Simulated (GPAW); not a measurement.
Computed Cl K edges (GPAW, LDA, full core hole (charged cell), supercells with 7.3 to 7.4 Å between holes, Gaussian full width 0.9 eV up to 4 eV, rising linearly to 3.5 eV at 25 eV) of these absorbers are given in random order:
A. CsCdCl3 (Pm-3m): 2 Cd at 2.60 Å (linear, site symmetry 4/mmm)
B. CdCl2 (R-3m): 3 Cd at 2.66 Å (pyramidal, site symmetry 3m)

Energy from 2806.1 eV of photon energy (total-energy differences plus the lowest empty eigenvalue of the charged cell, less 17.8 eV, the free-atom term for the hole's spin); mean of 1 over the first 20 eV. In the free atom LDA prices this hole about 10 eV below PBE, which is itself good to a few eV.

```tsv
E (eV)	spectrum 1	spectrum 2
-2.00	0.00	0.00
-1.25	0.00	0.00
-0.50	0.00	0.00
0.25	0.02	0.00
1.00	0.09	0.01
1.75	0.39	0.16
2.50	0.52	1.51
3.25	0.79	1.90
4.00	0.43	0.15
4.75	0.60	0.16
5.50	1.73	0.72
6.25	2.20	1.17
7.00	1.87	1.63
7.75	1.65	1.85
8.50	1.56	1.90
9.25	1.59	1.24
10.00	1.03	0.57
10.75	0.52	0.47
11.50	0.43	0.43
12.25	0.49	0.47
13.00	0.59	0.55
13.75	0.74	0.63
14.50	0.87	0.72
15.25	0.94	0.81
16.00	1.02	0.92
16.75	1.17	1.10
17.50	1.35	1.31
18.25	1.45	1.46
19.00	1.45	1.45
19.75	1.35	1.31
20.50	1.22	1.15
21.25	1.13	1.05
22.00	1.11	1.01
22.75	1.16	1.02
23.50	1.21	1.03
24.25	1.22	1.02
25.00	1.21	1.02
25.75	1.17	1.04
26.50	1.15	1.10
27.25	1.15	1.18
28.00	1.18	1.25
28.75	1.26	1.30
29.50	1.39	1.32
30.25	1.51	1.31
31.00	1.60	1.28
31.75	1.60	1.24
```

The database entry behind the starting cell is an old determination (1928), so it need not match the best structure at ambient conditions.

**Question.** Which spectrum belongs to which crystal?

Spectrum 1 is A (rising edge 2808.9 eV, maxima 3.2 eV (0.79), 6.1 eV (2.24) and 9.0 eV (1.63) above its zero). Spectrum 2 is B (rising edge 2808.3 eV, maxima 1.5 eV (2.40) and 6.9 eV (1.92) above its zero). After the best relative shift (up to 4 eV allowed) the shapes differ by 38 % r.m.s. (of the curve's own r.m.s. level). Between 0 and 20 eV on the axis shown, they part most near 2.8 eV, where CdCl2 (R-3m) is higher by 1.7. The rising edges span 0.6 eV, lowest for CdCl2 (R-3m).

 Lifetime broadening is put in by hand, and intensities beyond about 20 eV depend on it. Meshes are coarse enough for small ripples in CsCdCl3 (Pm-3m) and CdCl2 (R-3m). The structures are entries of the Crystallography Open Database, used as given.

Wall times in the study that this comes from, which may hold more runs than are used here (GPAW, LDA), on shared hosts:

| run | formula | atoms | k-mesh | cutoff | spectrum's k-mesh | empty bands | core hole | hardware | wall time |
| --- | --- | --- | --- | --- | --- | --- | --- | --- | --- |
| SCF | CdCl2 | 3 | 8×8×8 | 500 eV | – | – | – | 8 MPI ranks of Arm Neoverse V2 | 29 s |
| SCF | CdCl2 | 12 | 3×3×3 | 500 eV | – | – | – | 8 MPI ranks of Arm Neoverse V2 | 19 s |
| core-level spectrum | CdCl2 | 12 | 3×3×3 | 500 eV | 4×4×4 | 180 | FCH | 8 MPI ranks of Arm Neoverse V2 | 2.2 min |
| SCF | CsCdCl3 | 5 | 5×5×5 | 430 eV | – | – | – | 4 MPI ranks of Intel Xeon Platinum 8375C at 2.90GHz (Ice Lake) | 8.2 s |
| SCF | CsCdCl3 | 10 | 3×3×3 | 430 eV | – | – | – | 4 MPI ranks of Intel Xeon Platinum 8375C at 2.90GHz (Ice Lake) | 20 s |
| core-level spectrum | CsCdCl3 | 10 | 3×3×3 | 430 eV | 4×4×4 | 170 | FCH | 4 MPI ranks of Intel Xeon Platinum 8375C at 2.90GHz (Ice Lake) | 1.8 min |

[Logs are printed without paths, hosts, clocks, repeated set-up lines and the standing remarks that a program may print on its own settings, such as how far it seeks lower states.]

[Hosts, paths, dates, database ids (printed as entryN), source tags and the programs' standing remarks are cut or masked in the printed files.]
